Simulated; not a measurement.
# Lattice dynamics of BN (F-43m)

Aim: the vibrations of BN (F-43m), their spectra, and whether the structure is stable.

Main program and level: unnamed code; DFT PBE, scalar-relativistic, plane waves, PAW.

Experimental background.

For BN, zinc blende (micron-sized single crystals selected from powder, 295 K), “Equation of state of cubic boron nitride at high pressures and temperatures” (2007, arxiv:cond-mat/0702656) gives, by single-crystal x-ray diffraction: lattice constant a (a at ambient conditions) 3.6152 ± 0.0002 Å.

“Strong Confinment of optical fields using localised surface phonon polaritons in cubic Boron Nitride” (2018, arxiv:1812.11146) reports for BN, zinc blende (cubic), by Raman scattering, 488 nm excitation (commercial high-pressure high-temperature grown grain, about 200 um): Raman mode (TO phonon at Gamma) 1056 cm⁻¹.

Report form: the programs' logs are mostly left out.

## (1) The starting structure

The structure is cubic, space group F-43m (No. 216). The conventional cell has a = 3.626 Å, b = 3.626 Å, c = 3.626 Å, α = 90.00°, β = 90.00°, γ = 90.00°. Nearest to B lie 4 N at 1.57 Å. N has 4 B at 1.57 Å nearest. Farther neighbours and most contacts between anions are not listed.

Structure file:

```cif
data_structure
_symmetry_space_group_name_H-M 'F-43m'
_symmetry_Int_Tables_number 216
_cell_length_a 3.6260
_cell_length_b 3.6260
_cell_length_c 3.6260
_cell_angle_alpha 90.000
_cell_angle_beta 90.000
_cell_angle_gamma 90.000
_cell_volume 47.67
loop_
_atom_site_label
_atom_site_type_symbol
_atom_site_symmetry_multiplicity
_atom_site_Wyckoff_symbol
_atom_site_fract_x
_atom_site_fract_y
_atom_site_fract_z
_atom_site_occupancy
B1 B 4 a 0.00000 0.00000 0.00000 1
N1 N 4 c 0.25000 0.25000 0.25000 1
```

## (2) Relaxation

The cell and atoms are relaxed, since residual forces and stress would shift the frequencies.

input.yaml reads:

```yaml
crystal:
  lattice:
    - [0.0, 1.813001, 1.813001]
    - [1.813001, 0.0, 1.813001]
    - [1.813001, 1.813001, 0.0]
  atoms:
    - { symbol: B, position: [0.0, 0.0, 0.0] }
    - { symbol: "N", position: [0.75, 0.75, 0.75] }
kpoints:
  mp_grid: { grid: [10, 10, 10] }
hamiltonian:
  xc: pbe
scf:
  occupations: { method: gaussian, width: 0.02 }
output:
  forces: true
  stress: true
  eigenvalues: true
  write_density: true
  write_potential: true
  elf: true
  volumetric_format: npy
relax:
  adjacent_minimum: "off"
  f_tol: 0.005
  max_steps: 80
  cell: { stress_tol: 0.05 }
```

Started as:

```console
$ dft run input.yaml --threads 4 --pin off --max-ram 7168MiB --backend cpu --events-out ev --progress --plain --runs-dir out
```

Elapsed: 0.88 s, on 4 threads of Arm Neoverse V2, shared host; peak memory 0.27 GiB; 2.6 s of CPU time.

Little changed from the start: no atom moved by 0.005 Å and no cell edge by 0.1 %.

This step gave:

| Item | Value |
| --- | --- |
| pressure | -0.006542 GPa |
| gap on the k-mesh | 4.463 eV |
| volume per atom | 5.953 Å³ |
| direct gap on mesh | 8.792 eV |

Valence density in the ac plane of a cell with a along [110], b along [-110] and c along [001] of the cube at fractional y = 0.000, with atoms of B and N within 0.2 Å of it. It is the smooth field of the valence electrons, not physical close to the nuclei.

Values in e/Å³, 9 rows by 14 columns, each cell a mean:
```
0.5 0.5 0.3 0.2 0.3 0.4 0.6 0.5 0.5 0.3 0.2 0.3 0.4 0.6
0.5 0.4 0.2 0.1 0.1 0.3 0.5 0.5 0.4 0.2 0.1 0.1 0.3 0.5
0.3 0.2 0.1 0.1 0.1 0.2 0.2 0.3 0.2 0.1 0.1 0.1 0.2 0.2
0.1 0.1 0.2 0.2 0.2 0.1 0.1 0.1 0.1 0.2 0.2 0.2 0.1 0.1
0.1 0.2 0.5 0.8 0.7 0.3 0.1 0.1 0.2 0.5 0.8 0.7 0.3 0.1
0.2 0.5 1.5 2.6 2.1 0.8 0.3 0.2 0.5 1.5 2.6 2.1 0.8 0.3
0.4 0.9 2.6 3.6 3.3 1.5 0.5 0.4 0.9 2.6 3.6 3.3 1.5 0.5
0.7 1.1 2.1 2.9 2.6 1.5 0.8 0.7 1.1 2.1 2.9 2.6 1.5 0.8
0.4 0.8 0.9 1.0 0.9 0.9 0.6 0.4 0.8 0.9 1.0 0.9 0.9 0.6
```
Columns run along a (5.1 Å), rows up along c (3.6 Å), edges of the conventional cell, whose origin can differ from the input's. Atoms in or near the plane, at fractional coordinates: B at (0.50, 0.00), B at (0.00, 0.00), N at (0.75, 0.25), N at (0.25, 0.25).

ELF in the ac plane of a cell with a along [110], b along [-110] and c along [001] of the cube at fractional y = 0.000, with atoms of B and N within 0.2 Å of it. It is the smooth field of the valence electrons, not physical close to the nuclei.

Ten even steps from '_' (0.03) to '@' (0.88), each cell a mean:
```
..::--::::--....::--::::--..
--::..____..----::..____..--
....________......________..
______::..__________::..____
__..==##**::____..==##**::__
..==##**##**::..==##**##**::
--####::++%%++--####::++%%++
==@@@@**%%@@**==@@@@**%%@@**
__++%%##%%##::__++%%##%%##::
```
Columns run along a (5.1 Å), rows up along c (3.6 Å), edges of the conventional cell, whose origin can differ from the input's. Atoms in or near the plane, at fractional coordinates: B at (0.50, 0.00), B at (0.00, 0.00), N at (0.75, 0.25), N at (0.25, 0.25).

Electrostatic potential energy in the ac plane of a cell with a along [110], b along [-110] and c along [001] of the cube at fractional y = 0.000, with atoms of B and N within 0.2 Å of it. With pseudopotentials it is smooth inside the atoms' cores, unlike the true potential.

Ten even steps from '0' (-53 eV) to '9' (14 eV), each cell a mean:
```
15899721589972
78999977899997
99999999999999
99999999999999
99989999998999
99634899963489
98301699830169
57524755752475
04888610488861
```
Columns run along a (5.1 Å; values clipped at the 3rd and 97th percentile), rows up along c (3.6 Å), edges of the conventional cell, whose origin can differ from the input's. Atoms in or near the plane, at fractional coordinates: B at (0.50, 0.00), B at (0.00, 0.00), N at (0.75, 0.25), N at (0.25, 0.25).

In this step the volume went from 5.96 to 5.95 Å³/atom.

## (3) Relaxing to small forces for the phonons

Phonons need a cell at rest on their own settings, so the relaxation is repeated with tight tolerances on forces and stress, using the mesh and the filling of the phonon run that follows.

input.yaml reads:

```yaml
crystal:
  lattice:
    - [0.0, 1.8123739541, 1.8123739541]
    - [1.8123739541, 0.0, 1.8123739541]
    - [1.8123739541, 1.8123739541, 0.0]
  atoms:
    - { symbol: B, position: [0.0, 0.0, 0.0] }
    - { symbol: "N", position: [0.75, 0.75, 0.75] }
kpoints:
  mp_grid: { grid: [10, 10, 10] }
hamiltonian:
  xc: pbe
scf:
  occupations: { method: fixed }
output:
  forces: true
  stress: true
  eigenvalues: true
relax:
  adjacent_minimum: "off"
  f_tol: 0.001
  max_steps: 60
  cell: { stress_tol: 0.01 }
```

The job ended after 0.47 s (4 threads; peak memory 0.26 GiB; 1.4 s of CPU time).

Little changed from the start: no atom moved by 0.005 Å and no cell edge by 0.1 %.

Numbers from this step:

```yaml
pressure: -0.006603 GPa
```

The forces vanish by symmetry and the pressure is -0.007 GPa, within the tolerances set. The cell now holds 5.95 Å³/atom.

## (4) Zone-centre response

The zone centre is the only wavevector solved here; it holds the modes that light can see, as far as symmetry allows. No field response is asked.

input.yaml, the sections that differ from step 3:

```yaml
output:
  eigenvalues: true
phonons:
  method: dfpt
# crystal, kpoints, hamiltonian, scf: as in step 3
# relax: removed
```

Run time: 0.86 s. Hardware: 4 threads; peak memory 0.29 GiB.

Numbers from this step:

```
sum-rule residual before enforcement                    : 2.26e-4 eV/Å²
point group                                             : -43m
highest optical mode at the zone centre (no LO-TO term) : 1026 cm⁻¹
lowest optical zone-centre mode                         : 1026 cm⁻¹
```

Without the LO-TO term. Patterns of degenerate modes are one choice out of their space. Modes at Γ, with each element's share of the kinetic energy:

```
mode  frequency (cm⁻¹)  symmetry  B %  N %
   1               0.0  acoustic   44   56
   2               0.0  acoustic   44   56
   3               0.0  acoustic   44   56
   4            1026.5        T2   56   44
   5            1026.5        T2   56   44
   6            1026.5        T2   56   44
```

Displacements in mode 4 (1026.5 cm⁻¹), the largest set to 1:
```
B1   1.00  0.00  0.00
N2  -0.77  0.00  0.00
```

Before it was imposed, the acoustic sum rule was missed by 2.3e-4 eV/Å². Small misses are needed for a sound result but don't prove that mesh and cutoff are converged. The lowest optical mode is real, 1026 cm⁻¹.

## (5) Results

```yaml
space_group_after_relaxation_within_0p01_a: F-43m
volume_per_atom: 5.95 Å³
gap_on_the_k_mesh: 4.46 eV
highest_optical_mode_at_the_zone_centre_no_lo_to_term: 1026 cm⁻¹
lowest_optical_zone_centre_mode: 1026 cm⁻¹
imaginary_modes_at_gamma_the_only_wavevector_solved: none
```

In words: The structure is stable against zone-centre distortions, since no mode there is imaginary; other wavevectors were not solved, so zone-boundary instabilities are untested. Without the field, the optical modes at Γ form one degenerate level at 1026 cm⁻¹. No dispersion was computed. These are harmonic frequencies at zero temperature: anharmonic shifts, linewidths and thermal expansion are left out.

Calculation against experiment:

| quantity | measured | PBE, PAW |
| --- | --- | --- |
| lattice constant a (Å) | 3.6152 | 3.625 (+0.3 %) |
| Raman mode, TO phonon at Gamma (cm⁻¹) | 1056 | 1026 (-2.8 %) |

Measured values from arxiv:cond-mat/0702656 (2007) and arxiv:1812.11146 (2018).

How well it matches: The lattice constant a is off by +0.3 %: good agreement. The Raman mode is off by -2.8 %: good agreement. The grades are ours: good and fair within 0.7 and 1.5 % for the lattice constant a and 3 and 7 % for the Raman mode. Zero-point motion and thermal expansion (measured at up to 295 K) are not in the computed lattice constants and Raman mode.

[Logs are printed without paths, hosts, clocks, repeated set-up lines and the standing remarks that a program may print on its own settings, such as how far it seeks lower states.]

[Hosts, paths, dates, database ids (printed as entryN), source tags and the programs' standing remarks are cut or masked in the printed files.]
